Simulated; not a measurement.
# Where Sb_Li (site 2) puts its levels in the gap of Li5SbO5 (C2/m), part 2 of 2

Charge states of Sb_Li (site 2) in Li5SbO5 (C2/m), set against the band edges. Model: a cell of 88 host atoms with 1 Li taken out and 1 Sb put in.

Place-levels on PBEsol runs: charge-transition levels and formation energies with image-charge correction and potential alignment at the atomic sites.

So far. Step 3 (Levels against the band edges, PBEsol): Under PBEsol the gap is 3.13 eV, (+4/+3) 0.00 (with band filling), (+3/+2) -0.01 (outside the gap) (with band filling), (+2/+1) 2.47, (+1/0) 2.04 eV; the steps are inverted, so the lowest state changes at (+2/0) 2.26 eV.

**3. Levels against the band edges, PBEsol (continued)**

Chemical potentials of the elements' reference phases, run alike. Formation energies (elemental references), with the Fermi level at the valence top and at the conduction bottom (gap 3.13 eV):

```tsv
charge	at valence top (eV)	at conduction bottom (eV)	correction included (eV)
+4	-0.22	12.29	2.07
+3	-0.22	9.16	1.85
+2	-0.23	6.02	1.56
+1	2.24	5.37	0.60
0	4.29	4.29	0.00
```

```json
{"Fermi level (eV)": "0.00", "lowest formation energy (eV)": "-0.23"}
{"Fermi level (eV)": "0.28", "lowest formation energy (eV)": "0.34"}
{"Fermi level (eV)": "0.57", "lowest formation energy (eV)": "0.91"}
{"Fermi level (eV)": "0.85", "lowest formation energy (eV)": "1.48"}
{"Fermi level (eV)": "1.14", "lowest formation energy (eV)": "2.05"}
{"Fermi level (eV)": "1.42", "lowest formation energy (eV)": "2.61"}
{"Fermi level (eV)": "1.71", "lowest formation energy (eV)": "3.19"}
{"Fermi level (eV)": "1.99", "lowest formation energy (eV)": "3.75"}
{"Fermi level (eV)": "2.27", "lowest formation energy (eV)": "4.29"}
{"Fermi level (eV)": "2.56", "lowest formation energy (eV)": "4.29"}
{"Fermi level (eV)": "2.84", "lowest formation energy (eV)": "4.29"}
{"Fermi level (eV)": "3.13", "lowest formation energy (eV)": "4.29"}
```

**4. place-levels, r2SCAN**

r2SCAN on the same structure is run to see how far the result rests on the functional, though not on the errors that semilocal functionals share; the sampling changes too, to one point at (¼, ¼, ¼), so differences hold both changes.

The input, qp1_M1.r2scan/input.yaml:

```yaml
crystal:
  checkpoint: "../qp1_M1.relax.run"
  host: checkpoint
total_charge: 1
basis:
  ecutwfc: 500
  xc_grid: 2
hamiltonian:
  xc: r2scan
kpoints:
  mp_grid: { grid: [1, 1, 1], shift: [0.25, 0.25, 0.25] }
magnetization:
  spin_polarized: true
  initial_magnetization: 1
  spin_locking: { lock_magnetization: hard }
scf:
  occupations: { method: fermi_dirac, width: 0.01 }
  max_iter: 60
output:
  forces: true
  eigenvalues: true
  charged_corrections:
    epsilon: [3.28, 3.42, 3.24]
    static_epsilon: [[14.06, 0.0, 0.71], [0.0, 11.71, 0.0], [0.71, 0.0, 10.3]]
    defect_position: [0.5, 0.5, 0.75]
checkpoint:
  write: "../qp1_M1.r2scan.run"
  compress: false
  write_wavefunctions: false
  write_every: 100000
```

The job ended after 3.1 min (4 threads of Arm Neoverse N1, shared host; peak memory 4.1 GiB).

The input, levels.r2scan.yaml:

```yaml
host:
  run: host.r2scan.run
states: [q0.r2scan.run, qp1_M1.r2scan.run, qp2.r2scan.run, qp3_M1.r2scan.run, qp4.r2scan.run, qp4_M2.r2scan.run]
geometry_from:
  q0.r2scan.run: q0.relax.run
  qp1_M1.r2scan.run: qp1_M1.relax.run
  qp2.r2scan.run: qp2.relax.run
  qp3_M1.r2scan.run: qp3_M1.relax.run
  qp4.r2scan.run: qp4.relax_smeared.run
  qp4_M2.r2scan.run: qp4_M2.relax.run
  host.r2scan.run: host.relax.run
chemical_potentials:
  Li:
    energy: -205.1324
    dataset: "<sha256 of the dataset>"
  Sb:
    energy: -6499.126776
    dataset: "<sha256 of the dataset>"
```

Started as:

```sh
$ dft place-levels levels.r2scan.yaml -- --threads 4 --pin off --max-ram 7536MiB
```

Numbers of over 12 decimals in the logs are rounded to 6 here.

Log:

```text
[...]
formation energy of charge +4: -0.288 eV with the Fermi level at the valence edge
formation energy of charge +3: -0.405 eV with the Fermi level at the valence edge
formation energy of charge +2: -0.414 eV with the Fermi level at the valence edge
formation energy of charge +1: +2.292 eV with the Fermi level at the valence edge
formation energy of charge 0: +4.666 eV with the Fermi level at the valence edge
  edges by r2scan, gap 3.768 eV; the host is sampled to repeats of 8.06 Å
[... the lines on each state left out ...]
```

Wall time 0.65 s (4 threads).

Under r2SCAN the gap is 3.77 eV, (+4/+3) -0.12 (outside the gap) (with band filling), (+3/+2) -0.01 (outside the gap) (with band filling), (+2/+1) 2.71, (+1/0) 2.37 eV; the steps are inverted, so the lowest state changes at (+2/0) 2.54 eV; the stage before (PBEsol, at other k-points) gave a gap of 3.13 eV and levels within 0.33 eV of these.

**5. Cost and result**

Levels between neighbouring charges, in eV above each run's own valence top:

```tsv
	gap (eV)	(+4/+3)	(+3/+2)	(+2/+1)	(+1/0)	CPU time a state at this stage (restarts are quicker than cold starts)
PBEsol, 2×2×2 shifted mesh	3.13	0.00	-0.01	2.47	2.04	25 min
r2SCAN on PBEsol structures, (¼, ¼, ¼)	3.77	-0.12	-0.01	2.71	2.37	11 min
```

**6. Summary of results**

| Item | Value |
| --- | --- |
| gap of the host | 3.13 eV (PBEsol) |
| level (plus 4/plus 3) | 0.00 eV above the valence top, not a change between lowest states (-0.97 eV above the valence top without the band-filling term) |
| level (plus 3/plus 2) | 0.01 eV below the valence top, not a change between lowest states (-0.69 eV above the valence top without the band-filling term) |
| level (plus 2/plus 1) | 2.47 eV above the valence top, not a change between lowest states |
| level (plus 1/0) | 2.04 eV above the valence top, not a change between lowest states |
| level (plus 2/0) | 2.26 eV above the valence top |
| lowest of the charges placed, just above the valence top (0.02 eV) | +2 |
| lowest of the charges placed, just below the conduction bottom (0.02 eV) | 0 |
| lowest formation energy at mid-gap of the charges run, elemental references | 2.90 eV |

In words: Of the charges placed (0, +1, +2, +3 and +4), the lowest changes at 2.26 eV (+2/0) above the valence top, in a gap of 3.13 eV. (+2/0) passes over charge +1, which lies 0.21 eV above the two there; a lower structure or spin state of it, if missed, would change that. Charges below 0 were not placed, so these runs say nothing of levels that involve them. States placed: +4 at 0 μB and 2 μB; +3 at 1 μB; +2 at 0 μB; +1 at 1 μB; 0 at 0 μB. Other spin states or structures, where not listed, weren't placed. The program finds carriers beyond a band edge of the host and adds a band-filling term at charge +3 (-0.68 eV) and +4 (-1.66 eV); steps to such a charge show no bound level, and a defect level inside a band would be read the same way. Corrections reach 3.8 eV, so the cell is small for these charges and their levels are rough. At charge +2 the atom put in ends up to 0.8 Å from its starting place, so the name tells the start alone and the levels can join different sites. The program doubts the alignment of potentials for at least one state, a sign that the cell is small. Keep in mind: the images are only 8.1 Å apart; PBEsol makes the gap too small and tends to spread out bound carriers; where a gas molecule sets a chemical potential or the host's formation energy, its binding is uncorrected; spin–orbit coupling, which can matter with heavy atoms, is left out; force components of up to 0.19 eV/Å remain in a run at the final settings.

[Logs are printed without paths, hosts, clocks, repeated set-up lines and the standing remarks that a program may print on its own settings, such as how far it seeks lower states.]

[Hosts, paths, dates, database ids (printed as entryN), source tags and the programs' standing remarks are cut or masked in the printed files.]

[Where a table of states has a column of steps, it counts the stored structures, which are thinned; the runs took as many ionic steps or more.]

[A defect's name tells the site on which it was built; relaxed atoms can leave that site.]

[For some hosts the program warned that the k-mesh of the response run may be too coarse for force constants and the static dielectric constant; such warnings are not shown here.]
